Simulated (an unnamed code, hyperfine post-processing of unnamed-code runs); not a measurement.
# 23Na NMR of paramagnetic NaNiO2

How far does Ni shift the 23Na and 17O resonances of NaNiO2 at 320 K?

Method: DFT, PBEsol+U, plane-wave PAW, default files (PAW set soft_2), collinear spin, scalar-relativistic, in the unnamed code.

This is a report of a sequence of runs, with most program output left out.

## (1) The structure

The structure is monoclinic, space group P2_1/c (No. 14). The conventional cell has a = 5.402 Å, b = 3.001 Å, c = 5.007 Å, α = 90.00°, β = 106.48°, γ = 90.00°. Ni has 6 O at 1.91 to 2.12 Å nearest. Nearest to Na lie 6 O at 2.26 to 2.43 Å. Nearest to O lie 3 Ni at 1.91 to 2.12 Å and 3 Na at 2.26 to 2.43 Å. Farther neighbours and most contacts between anions are not listed.

The cell is a computed entry of the Materials Project; it need not be the form that is stable at ambient conditions. The atoms were relaxed beforehand at this level of theory at fixed cell, with all moments parallel.

## (2) The ferromagnetic state

With all Ni moments parallel, the spin density at each nucleus is that of the fully magnetised paramagnet. A Hubbard U holds the open shell closer to the ion than the plain functional does, which changes how much spin reaches the ligands.

Contents of input.yaml:

```yaml
crystal:
  lattice:
    - [5.4021418201, 0.0, 0.0]
    - [0.0, 3.0008834224, 0.0]
    - [-1.4207968781, 0.0, 4.8016514219]
  atoms:
    - { symbol: Ni, position: [0.0, 0.0, 0.5], spin: 1.0 }
    - { symbol: Ni, position: [0.0, 0.5, 0.0], spin: 1.0 }
    - { symbol: Na, position: [0.5, 0.0, 0.0] }
    - { symbol: Na, position: [0.5, 0.5, 0.5] }
    - { symbol: O, position: [0.19443991, 0.9557939, 0.23761709] }
    - { symbol: O, position: [0.19443991, 0.5442061, 0.73761709] }
    - { symbol: O, position: [0.80556009, 0.0442061, 0.76238291] }
    - { symbol: O, position: [0.80556009, 0.4557939, 0.26238291] }
magnetization:
  spin_polarized: true
kpoints:
  mp_grid: { grid: [4, 7, 4] }
scf:
  lower_state_search: "off"
  occupations: { method: fermi_dirac, width: 0.02 }
hamiltonian:
  xc: pbesol
  hubbard: [{ species: Ni, l: d, u_eff: 5 }]
output:
  efg:
    contact_densities: true
    quadrupole_moments_barn: { Ni: 0.162, Na: 0.104, O: -0.02558 }
  forces: false
  write_density: true
  write_potential: true
  elf: true
  volumetric_format: npy
```

Launch:

```console
$ dft run input.yaml --threads 4 --pin off --max-ram 8192MiB --backend cpu --events-out ev --progress --plain --runs-dir out
```

Elapsed: 18 s, on 4 threads of Arm Neoverse N1, shared host; peak memory 0.64 GiB; 63 s of CPU time.

The cell holds 2.00 μB on 2 Ni, so S = 0.50. The contact field is B = (2μ₀/3) μB ρ_s, 7.769 T for 1 e/Å³, and A_iso = γB/(2πS) sums over all ions. The valence part leaves out the polarisation of the shells that the files keep in the core (H has none; for Li and Na most or all inner electrons count as valence):

```
site  atom  atoms in cell                                                        links to Ni  field (T)  valence part (T)  A_iso (MHz)
  Na     3              2  12 Ni through links of 86 to 94° (8), 96° (4) and 164 to 170° (6)      0.952             0.945         21.4
   O     5              4                                   bonded to 3 Ni at 1.91 to 2.12 Å       6.16              6.22        -71.2
```

Spin density in the ac plane at fractional y = 0.000, with atoms of Ni and Na and O within 0.2 Å of it.

Ten even steps from '0' (-0.1 e/Å³) to '9' (2.7 e/Å³), each cell a mean:
```
000000000000000
000000000000000
000000000000000
000000000000000
000000000000000
610000000000003
920000000000006
100000000000001
000000000000000
000000000000000
000000000000000
000000000000000
000000000000000
```
Columns run along a (5.4 Å), rows up along c (5.0 Å). Atoms in or near the plane, at fractional coordinates: Ni at (0.00, 0.50), Na at (0.50, 0.00), O at (0.19, 0.24), O at (0.81, 0.76).

## (3) One ion reversed at a time

Above the ordering point the moments are not free: their couplings set the Weiss constant, which scales every shift. Reversing one ion measures these couplings, and shows at once how much of each shift that ion sends.

Changes to input.yaml since step 2:

```diff
@@ -6,4 +6,4 @@
   atoms:
-    - { symbol: Ni, position: [0.0, 0.0, 0.5], spin: 1.0 }
-    - { symbol: Ni, position: [0.0, 0.5, 0.0], spin: 1.0 }
+    - { symbol: Ni, position: [0.0, 0.0, 0.5], spin: -0.9 }
+    - { symbol: Ni, position: [0.0, 0.5, 0.0], spin: 0.9 }
     - { symbol: Na, position: [0.5, 0.0, 0.0] }
@@ -29,5 +29 @@
   forces: false
-  write_density: true
-  write_potential: true
-  elf: true
-  volumetric_format: npy
```

Elapsed: 26 s, on 4 threads; peak memory 0.72 GiB; 99 s of CPU time.

The parallel state has -16800.2333 eV at zero smearing. Each flip reverses one ion with all its periodic images. It gives an energy and, by half the change of the contact field, the share of that set of ions in each shift at 320 K (ppm; atoms of one site can get unlike shares):

```
atom reversed  energy (eV)  change (meV)         Na             O
          Ni1  -16800.2260           7.3  28 / 1970  2360 / 10600
```

In mean-field theory Θ = ΔE (S + 1) / (6 S k_B): Θ = 42 K. Couplings between an ion and its own images are missing, and in this cell images lie no farther than 1.2 times the shortest distance between magnetic ions, so couplings that may matter are lost and this Θ is not relied on. Θ = 0 is used for the shifts.

## (4) Cost against result

Spin transfer to the ligands hangs on how far the functional delocalises the open shell, so other levels show how much the fields depend on it.

Contact fields (T) with all moments parallel; times on 4 threads of Arm Neoverse N1, shared host. PBE0 ran on a 3×5×3 mesh, against 4×7×4 for the first row. Each level takes the cutoff that its files ask for.

```
            level  moment (μB)  time     Na     O
PBEsol +U Ni 5 eV         2.00  18 s  0.952  6.16
r2SCAN +U Ni 1 eV         2.00  46 s  0.855  6.66
   LDA +U Ni 5 eV         2.00  15 s  0.964  6.11
             PBE0         2.00  95 s  0.574  6.04
```

## (5) Scaling to the paramagnet

The shift is δ = B · g μB (S + 1) / (3 k_B (T − Θ)) with g = 2; at 320 K and Θ = 0 K one tesla gives 2099 ppm. The anisotropy is a sum over point dipoles on the Ni ions, scaled alike; on atoms bound to Ni, spin in their own p shell adds an anisotropy that this leaves out.

```
site  nucleus  δ_iso (ppm)  with the calculated Θ  reduced anisotropy (ppm)  asymmetry
  Na     23Na         2000                   2300                       379       0.02
   O      17O        12900                  14900                      -254       0.87
```

The reduced anisotropy is δ_zz − δ_iso, with zz the principal value farthest from δ_iso. The Weiss constant adds its own doubt: exchange couplings from semilocal functionals with a U can miss even their sign, and a Θ lower by 100 K would lower every shift by 24 %.

## (6) A run that failed

One trial run was spoilt on purpose (a moment without spin polarisation).

Changes to input.yaml since step 3:

```diff
@@ -6,4 +6,4 @@
   atoms:
-    - { symbol: Ni, position: [0.0, 0.0, 0.5], spin: -0.9 }
-    - { symbol: Ni, position: [0.0, 0.5, 0.0], spin: 0.9 }
+    - { symbol: Ni, position: [0.0, 0.0, 0.5], spin: 2.0 }
+    - { symbol: Ni, position: [0.0, 0.5, 0.0], spin: 1.0 }
     - { symbol: Na, position: [0.5, 0.0, 0.0] }
@@ -14,4 +14,2 @@
     - { symbol: O, position: [0.80556009, 0.4557939, 0.26238291] }
-magnetization:
-  spin_polarized: true
 kpoints:
@@ -21,2 +19,3 @@
   occupations: { method: fermi_dirac, width: 0.02 }
+  max_iter: 100
 hamiltonian:
@@ -28,2 +27,2 @@
     quadrupole_moments_barn: { Ni: 0.162, Na: 0.104, O: -0.02558 }
-  forces: false
+  forces: true
```

Run time: 0.03 s. Hardware: 4 threads; peak memory 0.031 GiB.

The program refused it. It gives no fields.

## (7) Outcome

- spin of Ni: 0.50
- Weiss constant, mean field (rough, not used): 42 K
- 23Na contact shift at 320 K, Θ = 0 K: 2000 ppm
- 17O contact shift at 320 K, Θ = 0 K: 12900 ppm

At 320 K the Ni moments shift 23Na on Na by 2000 ppm and 17O on O by 12900 ppm, scaled with a pure Curie law. No measured Weiss constant is at hand, and the one from single flips is too rough to scale with, so the shifts are given for a pure Curie law; each 30 K of Θ would move them by about 9 %. The flip reverses only 4 of the 6 nearest couplings; if all are alike and farther ones are small, Θ would be near 64 K, and at 320 K every shift would be 1.25 times the value at Θ = 0. The calculated Θ of 42 K would multiply them by 1.15. Over the levels shown that keep the moment, the field at Na runs from 0.574 T (PBE0) to 0.964 T (LDA +U Ni 5 eV). 1 further run of this session (trial settings, or flips that did not finish) is not shown. All this holds only well above the ordering temperature and the strongest exchange, neither of which is computed. The orbital (chemical) shift and the pseudocontact shift from g anisotropy are not included. For anions bound to the magnetic ion the point-dipole anisotropy lacks the spin in their own p orbitals, and their lines are broad and relax fast. The dipole sum is for a spherical crystallite; bulk susceptibility, which broadens real lines, and quadrupolar couplings are left out.

[Logs are printed without paths, hosts, clocks, repeated set-up lines and the standing remarks that a program may print on its own settings, such as how far it seeks lower states.]

[Hosts, paths, dates, database ids (printed as entryN), source tags and the programs' standing remarks are cut or masked in the printed files.]
